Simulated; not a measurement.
# The interstitial Na_i (void) in ZnO (P6_3mc) at charge 0, part 2 of 2

One charge state (0) of a interstitial in ZnO (P6_3mc), run in a cell of 72 host atoms with 1 Na put in.

Plane-wave PAW DFT, r2SCAN; relaxation and single points of a defect supercell.

So far: Set-up; Relaxing the atoms, r2SCAN.

### 3. Single point on the relaxed structure

Level of this step: plane-wave PAW DFT, r2SCAN; single point of a neutral defect supercell on the structure relaxed with r2SCAN; PAW set soft_1.

Defect states can disperse in a cell of this size, so the energy is taken again at a 2×2×2 shifted mesh, on the relaxed structure. This run also reports how far each state near the gap is spread, and the spin density at the nuclei.

The sampling is now a 2×2×2 shifted mesh.

q0_M1.point/input.yaml

```yaml
crystal:
  checkpoint: "../q0_M1.relax.run"
  host: checkpoint
basis:
  ecutwfc: 500
  xc_grid: 2
hamiltonian:
  xc: r2scan
  pseudopotentials: { kind: paw, paw: { folder: soft_1 } }
kpoints:
  mp_grid: { grid: [2, 2, 2], shift: [0.5, 0.5, 0.5] }
magnetization:
  spin_polarized: true
  initial_magnetization: 1
  spin_locking: { lock_magnetization: hard }
scf:
  occupations: { method: fermi_dirac, width: 0.01 }
  max_iter: 100
output:
  forces: true
  eigenvalues: true
  charged_corrections:
    epsilon: [5.3, 5.3, 5.34]
    static_epsilon: [10.07, 10.07, 10.93]
    defect_position: [0.666667, 0.666667, 0.095078]
  eigenstates: { localisation: true }
  populations: true
  efg: {}
  band_densities: [{ bands: [v1, v1] }, { bands: [c1, c1] }]
  write_density: true
  write_potential: true
  volumetric_format: npy
checkpoint:
  read: "../q0_M1.relax.run"
  write: "../q0_M1.point.run"
  compress: false
  write_wavefunctions: false
  write_every: 100000
```

On the command line:

```bash
> dft run input.yaml --threads 8 --pin off --max-ram 15073MiB --backend cpu --events-out ev --progress --plain --runs-dir out
```

Numbers of over 12 decimals in the logs are rounded to 6 here.

Output:

```text
[...]
crystal.checkpoint: the structure is that of <dir>, a `relax` run, at its step 6: its result, under r2scan at a charge of 0 e; 73 atoms read, 0 with a starting moment; crystal.structure_sha256 for this input is
[...]
Crystal: 73 atoms, lattice volume = 850.248 Å³
Basis set: ecut = 500 eV, 21561 PW (Γ), exchange–correlation on 144×144×160 points (8 copies of the dense FFT grid, shifted against one another)
Bands: 402, of which v1, the nominal top of the filled ones, is band 329 counted from 1 (328 counted from 0)
Symmetry: 1 space group operations
[...]
k-points: 4 of 8 (time reversal used)
[...]
Stability of the state it starts from, as read at its close in the collinear treatment: not read, because the mixer in use, unlike msr1, does not test its closes by its own steps (another_mixer); its run was given moments
Starting moments: Σ|m| = 1 μB on 73 of 73 sites; this step starts from the density that it was given
[...]
SCF iter   8: F=-141704.531195 eV  HF=-141704.531195 eV  |F-HF|=1.77e-8  |Δ(HF+E_count)|=   1.99e-7  Δρ=1.95e-6 (↑1.95e-6 ↓1.85e-6)  dr2=6.84e-8  dr2_τ=8.34e-10  dr2_m=4.99e-10  M=1.000 μB ∫|m|=1.023 μB  ethr=1.52e-11  ⟨swp⟩=5.9  Hψ=19504  notcnv=0
SCF 1 converged in 8 iterations: F = -141704.531195 eV  dr2 = 6.84e-8
[...]
this state was not tested for a lower state beside it, because the mixer in use, unlike msr1, does not test its closes by its own steps (another_mixer; see scf.mixing.algorithm and scf.lower_state_search)
SCF converged after 8 iterations
Magnetization: 1.0000 μB (329.0000 up, 328.0000 down)
Absolute magnetization: 1.0372 μB (∫|ρ↑−ρ↓|, with the PAW one-centre terms)
[...]
Per-site moments (μB) at R_I (Å): [(0.00195616, 0.810864), (0.00199122, 0.807542), (0.010114, 0.809931), [... 70 left out ...]
Free energy (F): -141704.531195 eV
[...]
Internal energy: -141704.531195 eV  (E = F + TS)
E sigma→0 (E₀):  -141704.531195 eV
Fermi energy:    9.355716 (↑ 10.010787, ↓ 8.046301) eV
[...]
--- Forces (eV/Å), atoms counted from 1 ---
  atom   1  Zn    -0.00917943     0.00575466     0.00755522
  atom   2  Zn     0.00915754    -0.00862584     0.00855964
  [... 31 atoms left out ...]
  atom  34  Zn     0.01180475     0.00000239    -0.00323616
  [... 1 atom left out ...]
  atom  36  O      0.01685465    -0.00126276    -0.00923688
  [... 2 atoms left out ...]
  atom  39  O     -0.01416806    -0.00595388    -0.00082184
  [... 7 atoms left out ...]
  atom  47  O      0.00010837     0.00276106     0.00884283
  [... 10 atoms left out ...]
  atom  58  Zn     0.01052214    -0.01106316    -0.00236188
  [... 1 atom left out ...]
  atom  60  O      0.00348736    -0.00300162    -0.00575753
  [... 5 atoms left out ...]
  atom  66  Zn     0.00090987    -0.00474500    -0.00188950
  [... 1 atom left out ...]
  atom  68  O      0.00785362    -0.00740436    -0.00749505
  [... 2 atoms left out ...]
  atom  71  O     -0.00451618     0.01548293    -0.00030071
  [... 1 atom left out ...]
  atom  73  Na    -0.00458220     0.00291303    -0.00237430
  max |Σ_I F_I| component: 2.80e-3 eV/Å
--- PAW observables at the nuclei: V_zz in 10²¹ V/m², potentials from the cell's mean, atoms counted from 1 ---
  [... 66 lines on atoms farther from the defect left out ...]
  atom  34  Zn V_zz =    -6.878429   η = 0.3297   by run symmetry: allowed
            electrostatic potential = -3945.394452 V   contact ρ = 169869.680993 e/Å³   contact ρ_s (e/Å³): all electrons +0.891045, valence +0.894638
  [... 2 lines on atoms farther from the defect left out ...]
  atom  36  O  V_zz =    -1.579447   η = 0.7223   by run symmetry: allowed
[...]
atom  39  O  V_zz =    +2.312795   η = 0.3466   by run symmetry: allowed
[...]
atom  47  O  V_zz =    +2.233679   η = 0.3707   by run symmetry: allowed
[...]
atom  58  Zn V_zz =    -6.802157   η = 0.3529   by run symmetry: allowed
[...]
atom  60  O  V_zz =    -1.560165   η = 0.8050   by run symmetry: allowed
[...]
atom  66  Zn V_zz =    -6.871492   η = 0.3349   by run symmetry: allowed
[...]
atom  68  O  V_zz =    -1.584405   η = 0.7207   by run symmetry: allowed
[...]
atom  71  O  V_zz =    +2.317839   η = 0.3461   by run symmetry: allowed
[...]
atom  73  Na V_zz =    +0.419801   η = 0.0430   by run symmetry: allowed
[...]
--- Band table (eV; the first three rows and the last of 8) ---
[...]
[... further k-points left out ...]
--- Löwdin populations: 73 sites ---
  site symbol       q [e]    m [muB]
     0     Zn     10.5317     0.0154
     1     Zn     10.5295     0.0167
  [... 31 atoms left out ...]
    33     Zn     10.5526     0.0162
  [... 1 atom left out ...]
    35      O      7.3180     0.0110
  [... 2 atoms left out ...]
    38      O      7.3174     0.0114
  [... 7 atoms left out ...]
    46      O      7.3173     0.0116
  [... 10 atoms left out ...]
    57     Zn     10.5517     0.0158
  [... 1 atom left out ...]
    59      O      7.3181     0.0110
  [... 5 atoms left out ...]
    65     Zn     10.5526     0.0163
  [... 1 atom left out ...]
    67      O      7.3180     0.0110
  [... 2 atoms left out ...]
    70      O      7.3175     0.0114
  [... 1 atom left out ...]
    72     Na      8.3067     0.0211
  spilling = 0.009137 (of n_electrons = 657.000000)
--- Band densities, each state counted as filled ---
  window                                       electrons  max residual (eV)  cut levels
  bands: [v1, v1]                    1.000000 + 1.000000             2.2e-5           0
  bands: [c1, c1]                    1.000000 + 1.000000             2.1e-5           0
```

The job ended after 3.9 min (8 threads of Arm Neoverse V2, shared host; peak memory 10 GiB; 30 min of CPU time).

Under r2SCAN at a 2×2×2 shifted mesh the largest force component on this structure is 0.02 eV/Å.

From eigenstates.tsv, first k-point; energies on the run's zero. The participation number counts the atoms that a state is spread over, of 73; bands count from 0.

```
spin  band  energy (eV)  occupation  participation  largest share on  share
down   322        6.610        1.00           54.7               O32   0.04
down   323        6.656        1.00           47.1               O56   0.04
down   324        6.665        1.00           54.1               O64   0.04
down   325        6.682        1.00           54.4               O48   0.04
down   326        6.808        1.00           57.4                O3   0.03
down   327        6.889        1.00           54.8                O8   0.03
down   328        9.673        0.00           71.8               O15   0.02
down   329       10.542        0.00           59.7              Zn66   0.02
down   330       10.556        0.00           60.3               O52   0.02
down   331       10.832        0.00           71.0               O43   0.02
down   332       11.450        0.00           57.5               O35   0.03
  up   323        6.638        1.00           47.7               O59   0.04
  up   324        6.647        1.00           54.5               O64   0.04
  up   325        6.664        1.00           54.4               O48   0.04
  up   326        6.791        1.00           57.4                O3   0.03
  up   327        6.873        1.00           54.8                O8   0.03
  up   328        9.631        1.00           71.7               O15   0.02
  up   329       10.500        0.00           59.7              Zn66   0.02
  up   330       10.515        0.00           60.3               O52   0.02
  up   331       10.792        0.00           71.0               O43   0.02
  up   332       11.409        0.00           57.5               O35   0.03
  up   333       11.435        0.00           58.7               O48   0.03
```

Löwdin populations of the atoms near the centre, and their excess over far atoms of the same element, which can also hold differences between inequivalent host sites (the log counts sites from 0):

```
atom  distance from the centre (Å)  electrons  excess
Na73                          0.08      8.307       -
 O60                          2.10      7.318   0.000
 O36                          2.10      7.318   0.000
 O68                          2.11      7.318   0.000
Zn58                          2.37     10.552   0.021
Zn34                          2.37     10.553   0.022
Zn66                          2.38     10.553   0.022
 O39                          2.39      7.317  -0.001
```

The atoms' spheres hold 0.44 of the 1 μB, none over 0.02 μB.

Isotropic hyperfine couplings from the contact spin densities (Fermi contact term with core polarisation, no dipolar part), the largest:

```
atom  isotope  distance from the centre (Å)  contact spin density (e/Å³)  A (MHz)
 O63      17O                          4.22                        0.474    -42.6
 O15      17O                          4.22                        0.469    -42.1
 O55      17O                          4.23                        0.469    -42.1
 O47      17O                          2.39                        0.465    -41.8
  O4      17O                          5.04                        0.462    -41.5
 O12      17O                          5.04                        0.462    -41.5
 O52      17O                          5.04                        0.461    -41.5
 O71      17O                          2.39                        0.460    -41.3
 O39      17O                          2.39                        0.460    -41.3
 O23      17O                          5.20                        0.459    -41.2
```

Spin density in the ac plane at fractional y = 0.667, through the centre, with atoms of Na within 0.45 Å of it.

Ten even steps from '0' (0.01 × 1e-3 e/Å³) to '9' (1.96 × 1e-3 e/Å³), each cell a mean:
```
763100257774111222222111367
542000135553100123321000246
543111245554211233332112355
665434556666544555555445666
777655677788766677777656777
776423566776422466666422466
543100134543100134543100134
332000023332000023432000123
432100123443111234443211234
554333445555444566665544555
776545677777666788777666777
665323566666423577766423577
543100245543100245543100245
432000134431000134431000134
443111234443111244443111234
665444566666545677776555566
887766778888777999999976788
777533567776434789998643567
554100245553101355664210245
432000124432000122222100124
443111234443110100101111234
766544567765432205821233466
998766899997654312412455789
987423689997433321113333689
```
Columns run along a (9.7 Å), rows up along c (10.4 Å). Atoms in or near the plane, at fractional coordinates: Na at (0.67, 0.09).

Electrostatic potential energy in the ac plane at fractional y = 0.667, through the centre, with atoms of Na within 0.45 Å of it. With pseudopotentials it is smooth inside the atoms' cores, unlike the true potential.

Ten even steps from '0' (-1 eV) to '9' (12 eV), each cell a mean:
```
987413689887546787777644678
998767899998767899999866789
999988999999888999999988899
999888899998888899999888899
988655789987655789988655789
987401688987401688987401688
998523689998523689998523689
999767899999767899999767899
999988999999988999999988999
999888999999888899999888899
988656789987645789987645789
987302689987302689987302689
987412689997524789997524689
998766899999767899999767899
999988999999988999999988999
999888899998888899999888899
988655789987656789988755688
987511688987423688887622578
998523689997645777777644789
999767899999877764457777899
999988999999988620004789999
999888899999987500002688999
987645788988776500002667788
886301678887556652235655678
```
Columns run along a (9.7 Å; values clipped at the 3rd and 97th percentile), rows up along c (10.4 Å). Atoms in or near the plane, at fractional coordinates: Na at (0.67, 0.09).

Valence density in the ac plane at fractional y = 0.667, through the centre, with atoms of Na within 0.45 Å of it. It is the smooth field of the valence electrons, not physical close to the nuclei.

Ten steps, logarithmic in the rise over the least value, from '_' (0 e/Å³) to '@' (18 e/Å³), each cell a mean:
```
____..::--::..________..::--::..________..::--::::..__
____..::::::..________..::::::..________..::::::..____
______........__________........__________........____
________..________________....______________..________
______......____________........__________........____
____....::::..________..::::::..________..::::::..____
____..::--::..________..::--::..________..::--::..____
____..::--::..________..::::::..________..::::::..____
______..::....__________........__________......______
________....______________..________________..________
______......____________........__________........____
____..::::::..________..::::::..________..::::::..____
____..::--::..________..::--::..________..::--::..____
____..::::::..________..::::::..________..::::::..____
______........__________......____________........____
________..________________..________________..________
______......____________......____________........____
____....::::..________....::::..__________..::::..____
____..::--::..________..::::::..________..::::::..____
____..::::::..________..::::::............::::::..____
______........__________........::**##++..........____
________....__________________..++@@@@##::____________
______........__________........--##%%**::......______
____..::::::..________....::::....::--......::::..____
```
Columns run along a (9.7 Å), rows up along c (10.4 Å). Atoms in or near the plane, at fractional coordinates: Na at (0.67, 0.09).

From the caveats of place-levels on the r2SCAN run of this state at a 2×2×2 shifted mesh, each cut to its opening words:

- charge 0 (1 μB): a band-filling correction moves a carrier to the host's band edge, which changes its energy by -0.831 eV
- charge 0 (1 μB): its alignment with the host at atomic sites is doubtful: the mean over the far sites moves by -0.0555 eV from their farther parts to their nearer, more than [...]
- charge 0 (1 μB): its displacements don't fall off away from the defect: farther atoms stand 0.034 Å off the host's places
- charge 0 (1 μB): its moments are held at its close (magnetization.spin_locking), by a field of 0.276 eV a Bohr magneton, and its energy and levels are of the state that this [...]
- charge 0 (1 μB): flagged: stability check not made

### 4. Results

* charge: 0
* total moment: 1.00 μB, locked in the input
* energy gained in the first finished relaxation of this state as set up: 3.00 eV, from the start as set up
* largest displacement from the places given at the start: 0.26 Å
* neighbours of Na73: O 2.14, O 2.14, O 2.14, Zn 2.34, Zn 2.34, Zn 2.34, O 2.34, O 2.34, O 2.34 Å
* states at the filling edge: highest filled above lowest empty

In words: At charge 0 the cell relaxes by 3.00 eV from its start (a figure that depends in part on that start) in its first finished relaxation; after the last one (r2SCAN) atoms stand up to 0.26 Å from the places given at the start. place-levels (r2SCAN) holds charge 0 at 1 μB, and puts (+1/0) at 1.26 eV (with band filling) above the valence top, with a gap of 1.23 eV. The energy fell by 3.003 eV from the randomly displaced start; against the sites as typed, Zn66 ends farthest off, by 0.26 Å, once the mean shift is taken out. Under r2SCAN at a 2×2×2 shifted mesh, the highest filled level lies above the lowest empty one, over k-points or spin channels, under a smearing of 0.01 eV. Under r2SCAN at a 2×2×2 shifted mesh, the place-levels run that reads this state adds a band-filling term of -0.83 eV, which it does where it finds carriers beyond a band edge of the host. Under r2SCAN the spin or a carrier reads as spread out; as far as it is, those hyperfine couplings shrink as the cell grows and aren't those of a centre alone. What this leaves open: r2SCAN makes the gap too small and tends to spread out bound carriers.

[Logs are printed without paths, hosts, clocks, repeated set-up lines and the standing remarks that a program may print on its own settings, such as how far it seeks lower states.]

[Hosts, paths, dates, database ids (printed as entryN), source tags and the programs' standing remarks are cut or masked in the printed files.]

[A defect's name tells the site on which it was built; relaxed atoms can leave that site.]

[For some hosts the program warned that the k-mesh of the response run may be too coarse for force constants and the static dielectric constant; such warnings are not shown here.]
